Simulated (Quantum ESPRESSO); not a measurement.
**TaC (Fm-3m): phonons by level of theory**

Aim: how far do the phonons of TaC (Fm-3m) hang on the functional and the potentials?

Program: Quantum ESPRESSO 7.5. Level of theory: DFT LDA, scalar-relativistic, plane waves, PseudoDojo norm-conserving pseudopotentials. Results are calculated unless marked as measured.

This is a report of a sequence of runs, with most program output left out.

The database entry behind the starting cell differs from later determinations by our own check (0.1 to 0.3 % short, probably kX units), so it need not match the best structure at ambient conditions.

**1. The structure**

It takes space group Fm-3m (No. 225, cubic). Conventional cell: a = 4.446 Å, b = 4.446 Å, c = 4.446 Å, α = 90.00°, β = 90.00°, γ = 90.00°. Nearest to Ta lie 6 C at 2.22 Å. C has 6 Ta at 2.22 Å nearest. Farther neighbours are not listed.

**2. A first look**

A cheap run with smearing and empty bands tells whether the crystal has a gap, which decides between fixed occupations and smearing later on.

File probe.in:

```
 &control
    calculation='scf',
    prefix='x',
    outdir='./tmp',
    pseudo_dir='./pseudo',
    tprnfor=.true.,
    tstress=.true.,
    verbosity='high',
 /
 &system
    ibrav=0,
    nat=2,
    ntyp=2,
    ecutwfc=82.0,
    occupations='smearing',
    smearing='gaussian',
    degauss=0.01,
 /
 &electrons
    conv_thr=1.0d-07,
    mixing_beta=0.7,
    electron_maxstep=100,
 /
ATOMIC_SPECIES
 Ta    180.9479  Ta.upf
 C      12.0110  C.upf
CELL_PARAMETERS angstrom
     0.000000000    2.223000000    2.223000000
     2.223000000    0.000000000    2.223000000
     2.223000000    2.223000000    0.000000000
ATOMIC_POSITIONS crystal
 Ta     0.000000000   0.000000000   0.000000000
 C      0.500000000   0.500000000   0.500000000
K_POINTS automatic
 8 8 8 0 0 0
```

Run with:

```
$ OMP_NUM_THREADS=1 mpirun -n 4 pw.x -nk 4 -in probe.in > probe.out
```

Run time: 8.1 s. Hardware: 4 MPI ranks of Intel Xeon at 2.50GHz (Skylake/Cascade Lake), shared host; 31 s of CPU time.

This step gave:

- volume per atom: 10.99 Å³
- pressure: -9.208 GPa
- gap on the k-mesh: 0 eV

No gap opens on this mesh, so smearing is kept; the start stands at -9.2 GPa.

**3. Relaxation**

The relaxation runs at a cutoff a fifth above that of the response, since stress converges more slowly with the basis than frequencies do. Forces and stress are brought to rest with tight thresholds.

File relax.in:

```
 &control
    calculation='vc-relax',
    prefix='x',
    outdir='./tmp',
    pseudo_dir='./pseudo',
    tprnfor=.true.,
    tstress=.true.,
    forc_conv_thr=2.0d-05,
    etot_conv_thr=1.0d-07,
    nstep=40,
 /
 &system
    ibrav=0,
    nat=2,
    ntyp=2,
    ecutwfc=98,
    occupations='smearing',
    smearing='mv',
    degauss=0.02,
 /
 &electrons
    conv_thr=1.0d-11,
    mixing_beta=0.7,
    electron_maxstep=100,
 /
 &ions
 /
 &cell
    press_conv_thr=0.2,
 /
ATOMIC_SPECIES
 Ta    180.9479  Ta.upf
 C      12.0110  C.upf
CELL_PARAMETERS angstrom
     0.000000000    2.223000000    2.223000000
     2.223000000    0.000000000    2.223000000
     2.223000000    2.223000000    0.000000000
ATOMIC_POSITIONS crystal
 Ta     0.000000000   0.000000000   0.000000000
 C      0.500000000   0.500000000   0.500000000
K_POINTS automatic
 14 14 14 0 0 0
```

Run with:

```
$ OMP_NUM_THREADS=1 mpirun -n 4 pw.x -nk 4 -in relax.in > relax.out
```

The job ended after 2.9 min (4 MPI ranks).

The steps of the relaxation:

| step | energy less that of the first step (eV) | largest force (eV/Å) | pressure (GPa) | volume (Å³) |
| --- | --- | --- | --- | --- |
| 1 | 0.0000 | 0.0000 | -9.12 | 21.97 |
| 2 | -0.0072 | 0.0000 | 7.51 | 20.96 |
| 3 | -0.0169 | 0.0000 | -0.31 | 21.41 |
| 4 | -0.0170 | 0.0000 | -0.01 | 21.39 |
| 5 | -0.0170 | 0.0000 | 0.01 | 21.39 |
| 6 | -0.0169 | 0.0000 | 0.01 | 21.39 |

| conventional cell, symmetrised | before | after | change |
| --- | --- | --- | --- |
| a (Å) | 4.446 | 4.406 | -0.9 % |
| b (Å) | 4.446 | 4.406 | -0.9 % |
| c (Å) | 4.446 | 4.406 | -0.9 % |
| volume (Å³/atom) | 10.99 | 10.69 | -2.7 % |

Final coordinates:

```xyz
2
Lattice="0.0000 2.2032 2.2032 2.2032 0.0000 2.2032 2.2032 2.2032 0.0000" Properties=species:S:1:pos:R:3 pbc="T T T"
Ta    0.0000    0.0000    0.0000
C     2.2032    2.2032    2.2032
```

The last row of the table of steps is pw.x's closing run on a basis chosen anew for the final cell, so its energy can jump.

Numbers from this step:

- volume per atom: 10.69 Å³
- pressure: 0.008 GPa

The volume changes by -2.7 % from the cell with which this run began.

**4. Self-consistent run for the response**

The response is built on this ground state, so it is converged far tighter than an energy would need. Smearing stays on, as the first look found no gap above 0.3 eV.

File scf.in:

```
 &control
    calculation='scf',
    prefix='x',
    outdir='./tmp',
    pseudo_dir='./pseudo',
    tprnfor=.true.,
    tstress=.true.,
 /
 &system
    ibrav=0,
    nat=2,
    ntyp=2,
    ecutwfc=82.0,
    occupations='smearing',
    smearing='mv',
    degauss=0.02,
 /
 &electrons
    conv_thr=1.0d-12,
    mixing_beta=0.7,
    electron_maxstep=100,
 /
ATOMIC_SPECIES
 Ta    180.9479  Ta.upf
 C      12.0110  C.upf
CELL_PARAMETERS angstrom
     0.000000000    2.203183112    2.203183112
     2.203183112    0.000000000    2.203183112
     2.203183112    2.203183112    0.000000000
ATOMIC_POSITIONS crystal
 Ta     0.000000000   0.000000000   0.000000000
 C      0.500000000   0.500000000   0.500000000
K_POINTS automatic
 14 14 14 0 0 0
```

Run with:

```
$ OMP_NUM_THREADS=1 mpirun -n 4 pw.x -nk 4 -in scf.in > scf.out
```

The job ended after 32 s (4 MPI ranks; 2.1 min of CPU time).

Numbers from this step:

* pressure: -0.05200 GPa

The cell stands at -0.052 GPa, close enough for phonons.

**5. Linear response at Γ**

At q = 0 one unit cell holds all displacements; symmetry groups them into irreducible representations that are solved one by one. With smeared occupations no response to a homogeneous field can be asked.

File ph.in:

```
phonons
 &inputph
    prefix='x',
    outdir='./tmp',
    fildyn='g.dyn',
    tr2_ph=1.0d-18,
    alpha_mix(1)=0.4,
    nmix_ph=8,
 /
0.000000000000 0.000000000000 0.000000000000
```

Run with:

```
$ OMP_NUM_THREADS=1 mpirun -n 4 ph.x -nk 4 -in ph.in > ph.out
```

It took 4.8 min on 4 MPI ranks.

This step gave:

* largest acoustic frequency at the zone centre before the sum rule: -0.16 cm⁻¹
* highest optical zone-centre mode (no LO-TO term): 573.6 cm⁻¹
* lowest optical zone-centre mode: 573.6 cm⁻¹

The acoustic modes at Γ come out as far as 0.2 cm⁻¹ from zero, where they should vanish, a small numerical error.

**6. Modes with the sum rule**

A rigid shift of the crystal must cost nothing, but grids and finite bases break this; the acoustic sum rule is imposed before the matrix is diagonalised again.

File dynmat.in:

```
 &input
    fildyn='g.dyn',
    asr='simple',
    fileig='dynmat.eig',
 /
```

Run with:

```
$ dynmat.x -in dynmat.in > dynmat.out
```

Wall time 0.76 s (1 thread).

Unit eigenvectors of the mass-weighted matrix after the sum rule; no LO-TO term. Modes at Γ, with each element's share of the kinetic energy:

| mode | frequency (cm⁻¹) | symmetry | Ta % | C % |
| --- | --- | --- | --- | --- |
| 1 | 0.0 | acoustic | 94 | 6 |
| 2 | 0.0 | acoustic | 94 | 6 |
| 3 | 0.0 | acoustic | 94 | 6 |
| 4 | 573.6 | T1u | 6 | 94 |
| 5 | 573.6 | T1u | 6 | 94 |
| 6 | 573.6 | T1u | 6 | 94 |

Displacements in mode 5 (573.6 cm⁻¹), the largest set to 1:
```
Ta1  0.00  0.00 -0.07
C2   0.00  0.00  1.00
```

The rule moves no optical mode by more than 0.1 cm⁻¹.

**7. Relaxation, PBE, PseudoDojo NC**

Each level has its own equilibrium cell, and frequencies belong to that cell.

The potential files change with the level, under the same file names as before.

This step: DFT PBE, scalar-relativistic, plane waves, PseudoDojo norm-conserving pseudopotentials (Quantum ESPRESSO 7.5).

relax.in, as its differences from that of step 3:

```diff
@@ -34,5 +34,5 @@
 CELL_PARAMETERS angstrom
-     0.000000000    2.223000000    2.223000000
-     2.223000000    0.000000000    2.223000000
-     2.223000000    2.223000000    0.000000000
+     0.000000000    2.203183112    2.203183112
+     2.203183112    0.000000000    2.203183112
+     2.203183112    2.203183112    0.000000000
 ATOMIC_POSITIONS crystal
```

Run with:

```
$ OMP_NUM_THREADS=1 mpirun -n 4 pw.x -nk 4 -in relax.in > relax.out
```

Run time: 3.3 min. Hardware: 4 MPI ranks; 13 min of CPU time.

Step by step:

| step | energy less that of the first step (eV) | largest force (eV/Å) | pressure (GPa) | volume (Å³) |
| --- | --- | --- | --- | --- |
| 1 | 0.0000 | 0.0000 | 16.52 | 21.39 |
| 2 | -0.0207 | 0.0000 | -10.98 | 23.24 |
| 3 | -0.0502 | 0.0000 | -0.86 | 22.46 |
| 4 | -0.0503 | 0.0000 | 0.05 | 22.40 |
| 5 | -0.0503 | 0.0000 | 0.00 | 22.40 |
| 6 | -0.0504 | 0.0000 | 0.00 | 22.40 |

| conventional cell, symmetrised | before | after | change |
| --- | --- | --- | --- |
| a (Å) | 4.406 | 4.475 | +1.6 % |
| b (Å) | 4.406 | 4.475 | +1.6 % |
| c (Å) | 4.406 | 4.475 | +1.6 % |
| volume (Å³/atom) | 10.69 | 11.20 | +4.7 % |

The relaxed structure:

```cif
data_structure
_symmetry_space_group_name_H-M 'P 1'
_symmetry_Int_Tables_number 1
_cell_length_a 3.1643
_cell_length_b 3.1643
_cell_length_c 3.1643
_cell_angle_alpha 60.000
_cell_angle_beta 60.000
_cell_angle_gamma 60.000
_cell_volume 22.40
loop_
_atom_site_label
_atom_site_type_symbol
_atom_site_fract_x
_atom_site_fract_y
_atom_site_fract_z
_atom_site_occupancy
Ta1 Ta 0.00000 0.00000 0.00000 1
C2 C 0.50000 0.50000 0.50000 1
```

Read from the output:

| Item | Value |
| --- | --- |
| volume per atom | 11.20 Å³ |
| pressure | 0 GPa |

The volume changes by +4.7 % from the cell with which this run began.

**8. Self-consistent run for the response, PBE, PseudoDojo NC**

scf.in, as its differences from that of step 4:

```diff
@@ -26,5 +26,5 @@
 CELL_PARAMETERS angstrom
-     0.000000000    2.203183112    2.203183112
-     2.203183112    0.000000000    2.203183112
-     2.203183112    2.203183112    0.000000000
+     0.000000000    2.237520812    2.237520812
+     2.237520812    0.000000000    2.237520812
+     2.237520812    2.237520812    0.000000000
 ATOMIC_POSITIONS crystal
```

Run with:

```
$ OMP_NUM_THREADS=1 mpirun -n 4 pw.x -nk 4 -in scf.in > scf.out
```

It took 36 s on 4 MPI ranks.

Read from the output:

```
pressure : -0.05300 GPa
```

**9. Zone-centre response, PBE, PseudoDojo NC**

It starts from a fresh copy of the ground state of step 8.

ph.in is that of step 5.

Run with:

```
$ OMP_NUM_THREADS=1 mpirun -n 4 ph.x -nk 4 -in ph.in > ph.out
```

The job ended after 5.2 min (4 MPI ranks; 20 min of CPU time).

Numbers from this step:

| Property | Result |
| --- | --- |
| largest acoustic frequency at the zone centre before the sum rule | -0.57 cm⁻¹ |
| highest optical zone-centre mode (no LO-TO term) | 538.2 cm⁻¹ |
| lowest optical zone-centre mode | 538.2 cm⁻¹ |

The acoustic modes at Γ come out as far as 0.6 cm⁻¹ from zero, where they should vanish, a small numerical error.

**10. Modes with the sum rule, PBE, PseudoDojo NC**

dynmat.in is that of step 6.

Run with:

```
$ dynmat.x -in dynmat.in > dynmat.out
```

It took 0.86 s on 1 thread.

Unit eigenvectors of the mass-weighted matrix after the sum rule; no LO-TO term. Modes at Γ, with each element's share of the kinetic energy:

| mode | frequency (cm⁻¹) | symmetry | Ta % | C % |
| --- | --- | --- | --- | --- |
| 1 | 0.0 | acoustic | 94 | 6 |
| 2 | 0.0 | acoustic | 94 | 6 |
| 3 | 0.0 | acoustic | 94 | 6 |
| 4 | 538.2 | T1u | 6 | 94 |
| 5 | 538.2 | T1u | 6 | 94 |
| 6 | 538.2 | T1u | 6 | 94 |

With PBE and PseudoDojo NC the highest optical mode lies at 538 cm⁻¹, -6.2 % from the first level, in a cell 4.7 % larger.

**11. A frozen mode, PBE, PseudoDojo NC**

The atoms are moved along one mode, by 0.015 Å at most in any Cartesian component, and the restoring forces give its frequency without the response code: a check of the response kernel of this functional.

frozen.in, as its differences from scf.in of step 8:

```diff
@@ -6,3 +6,2 @@
     tprnfor=.true.,
-    tstress=.true.,
  /
@@ -18,3 +17,3 @@
  &electrons
-    conv_thr=1.0d-12,
+    conv_thr=1.0d-11,
     mixing_beta=0.7,
@@ -30,4 +29,4 @@
 ATOMIC_POSITIONS crystal
- Ta     0.000000000   0.000000000   0.000000000
- C      0.500000000   0.500000000   0.500000000
+ Ta     0.000222496  -0.000222496  -0.000222496
+ C      0.496648076   0.503351924   0.503351924
 K_POINTS automatic
```

Run with:

```
$ OMP_NUM_THREADS=1 mpirun -n 4 pw.x -nk 4 -in frozen.in > frozen.out
```

The job ended after 75 s (4 MPI ranks; 4.9 min of CPU time).

This step gave:

```yaml
frequency_from_the_forces: 538.1 cm⁻¹
frequency_from_linear_response: 538.2 cm⁻¹
```

The forces give 538.1 cm⁻¹ against 538.2 cm⁻¹ from linear response after the sum rule.

**12. Relaxation, PBEsol, PseudoDojo NC**

The potential files change with the level, under the same file names as before.

This step: DFT PBEsol, scalar-relativistic, plane waves, PseudoDojo norm-conserving pseudopotentials (Quantum ESPRESSO 7.5).

relax.in is that of step 7.

Run with:

```
$ OMP_NUM_THREADS=1 mpirun -n 4 pw.x -nk 4 -in relax.in > relax.out
```

Run time: 3.2 min. Hardware: 4 MPI ranks; 12 min of CPU time.

Relaxation path:

| step | energy less that of the first step (eV) | largest force (eV/Å) | pressure (GPa) | volume (Å³) |
| --- | --- | --- | --- | --- |
| 1 | 0.0000 | 0.0000 | 8.08 | 21.39 |
| 2 | -0.0042 | 0.0000 | -6.08 | 22.28 |
| 3 | -0.0120 | 0.0000 | -0.22 | 21.89 |
| 4 | -0.0120 | 0.0000 | 0.01 | 21.87 |
| 5 | -0.0120 | 0.0000 | -0.01 | 21.88 |
| 6 | -0.0121 | 0.0000 | -0.01 | 21.88 |

| conventional cell, symmetrised | before | after | change |
| --- | --- | --- | --- |
| a (Å) | 4.406 | 4.440 | +0.8 % |
| b (Å) | 4.406 | 4.440 | +0.8 % |
| c (Å) | 4.406 | 4.440 | +0.8 % |
| volume (Å³/atom) | 10.69 | 10.94 | +2.3 % |

The relaxed structure:

```xyz
2
Lattice="0.0000 2.2198 2.2198 2.2198 0.0000 2.2198 2.2198 2.2198 0.0000" Properties=species:S:1:pos:R:3 pbc="T T T"
Ta    0.0000    0.0000    0.0000
C     2.2198    2.2198    2.2198
```

This step gave:

```yaml
volume_per_atom: 10.94 Å³
pressure: -0.005 GPa
```

The volume changes by +2.3 % from the cell with which this run began.

**13. Ground state, PBEsol, PseudoDojo NC**

scf.in, as its differences from that of step 8:

```diff
@@ -26,5 +26,5 @@
 CELL_PARAMETERS angstrom
-     0.000000000    2.237520812    2.237520812
-     2.237520812    0.000000000    2.237520812
-     2.237520812    2.237520812    0.000000000
+     0.000000000    2.219781732    2.219781732
+     2.219781732    0.000000000    2.219781732
+     2.219781732    2.219781732    0.000000000
 ATOMIC_POSITIONS crystal
```

Run with:

```
$ OMP_NUM_THREADS=1 mpirun -n 4 pw.x -nk 4 -in scf.in > scf.out
```

Wall time 57 s (4 MPI ranks); 3.2 min of CPU time.

Read from the output:

* pressure: -0.059 GPa

**14. Linear response at Γ, PBEsol, PseudoDojo NC**

It starts from a fresh copy of the ground state of step 13.

ph.in is that of step 9.

Run with:

```
$ OMP_NUM_THREADS=1 mpirun -n 4 ph.x -nk 4 -in ph.in > ph.out
```

The job ended after 5.6 min (4 MPI ranks).

This step gave:

```
largest acoustic frequency at the zone centre before the sum rule : -3.57 cm⁻¹
highest optical zone-centre mode (no LO-TO term)                  : 560.2 cm⁻¹
lowest optical zone-centre mode                                   : 560.2 cm⁻¹
```

The acoustic modes at Γ come out as far as 3.6 cm⁻¹ from zero, where they should vanish, a small numerical error.

**15. Zone-centre analysis, PBEsol, PseudoDojo NC**

dynmat.in is that of step 10.

Run with:

```
$ dynmat.x -in dynmat.in > dynmat.out
```

Elapsed: 0.93 s, on 1 thread.

Numbers from this step:

| Property | Result |
| --- | --- |
| highest optical zone-centre mode (no LO-TO term) | 560.3 cm⁻¹ |
| lowest optical zone-centre mode | 560.3 cm⁻¹ |

Unit eigenvectors of the mass-weighted matrix after the sum rule; no LO-TO term. The modes at Γ (shares of kinetic energy by element, %):

| mode | frequency (cm⁻¹) | symmetry | Ta % | C % |
| --- | --- | --- | --- | --- |
| 1 | 0.0 | acoustic | 94 | 6 |
| 2 | 0.0 | acoustic | 94 | 6 |
| 3 | 0.0 | acoustic | 94 | 6 |
| 4 | 560.3 | T1u | 6 | 94 |
| 5 | 560.3 | T1u | 6 | 94 |
| 6 | 560.3 | T1u | 6 | 94 |

With PBEsol and PseudoDojo NC the highest optical mode lies at 560 cm⁻¹, -2.3 % from the first level, in a cell 2.3 % larger.

**16. Check by a frozen phonon, PBEsol, PseudoDojo NC**

frozen.in, as its differences from that of step 11:

```diff
@@ -25,8 +25,8 @@
 CELL_PARAMETERS angstrom
-     0.000000000    2.237520812    2.237520812
-     2.237520812    0.000000000    2.237520812
-     2.237520812    2.237520812    0.000000000
+     0.000000000    2.219781732    2.219781732
+     2.219781732    0.000000000    2.219781732
+     2.219781732    2.219781732    0.000000000
 ATOMIC_POSITIONS crystal
- Ta     0.000222496  -0.000222496  -0.000222496
- C      0.496648076   0.503351924   0.503351924
+ Ta     0.000224274  -0.000224274  -0.000224274
+ C      0.496621289   0.503378711   0.503378711
 K_POINTS automatic
```

Run with:

```
$ OMP_NUM_THREADS=1 mpirun -n 4 pw.x -nk 4 -in frozen.in > frozen.out
```

Elapsed: 74 s, on 4 MPI ranks.

Numbers from this step:

```yaml
frequency_from_the_forces: 560.3 cm⁻¹
frequency_from_linear_response: 560.3 cm⁻¹
```

The forces give 560.3 cm⁻¹ against 560.3 cm⁻¹ from linear response after the sum rule.

**17. The ladder**

Simple sum rule. Levels:

| functional | potentials | ecutwfc (Ry) | k mesh | volume (Å³/atom) | pressure (GPa) | gap (eV) | optical mode 1 (cm⁻¹) | optical mode 2 (cm⁻¹) | optical mode 3 (cm⁻¹) | mean ε∞ | CPU time (s) |
| --- | --- | --- | --- | --- | --- | --- | --- | --- | --- | --- | --- |
| LDA | PseudoDojo norm-conserving | 82 | 14x14x14 | 10.69 | -0.05 | 0 | 573.6 | 573.6 | 573.6 | – | 1278 |
| PBE | PseudoDojo norm-conserving | 82 | 14x14x14 | 11.2 | -0.05 | 0 | 538.2 | 538.2 | 538.2 | – | 1346 |
| PBEsol | PseudoDojo norm-conserving | 82 | 14x14x14 | 10.94 | -0.06 | 0 | 560.3 | 560.3 | 560.3 | – | 1452 |

**18. Summary of results**

| Property | Result |
| --- | --- |
| space group after relaxation | Fm-3m |
| volume per atom | 10.7 Å³ |
| highest optical zone-centre mode (no LO-TO term) | 573.6 cm⁻¹ |
| imaginary optical modes at the zone centre, first level (no q mesh in this session) | none |
| highest listed optical mode, LDA with PseudoDojo NC | 573.6 cm⁻¹ |
| highest listed optical mode, PBE with PseudoDojo NC | 538.2 cm⁻¹ |
| highest listed optical mode, PBEsol with PseudoDojo NC | 560.3 cm⁻¹ |

What this shows: Counted from their means, the levels span 4.6 % in volume and 6.4 % in the highest listed mode. Levels with a larger cell give a softer mode. At the LDA level the optical modes of TaC (Fm-3m) at the zone centre lie at 574 cm⁻¹. These are harmonic frequencies at zero temperature: anharmonic shifts and linewidths and thermal expansion are left out. Spin-orbit coupling is left out, which can matter for the heavy elements here. In a metal the frequencies hang on the k mesh and the smearing, most of all near Kohn anomalies. The runs are without spin polarisation, although the cell has an odd electron count or an open d or f shell, so a magnetic state was not tested.

[Host names and launcher messages were left out of these logs when they were recorded.]

[Logs are printed without paths, hosts, clocks, repeated set-up lines and the standing remarks that a program may print on its own settings, such as how far it seeks lower states.]

[Hosts, paths, dates, database ids (printed as entryN), source tags and the programs' standing remarks are cut or masked in the printed files.]
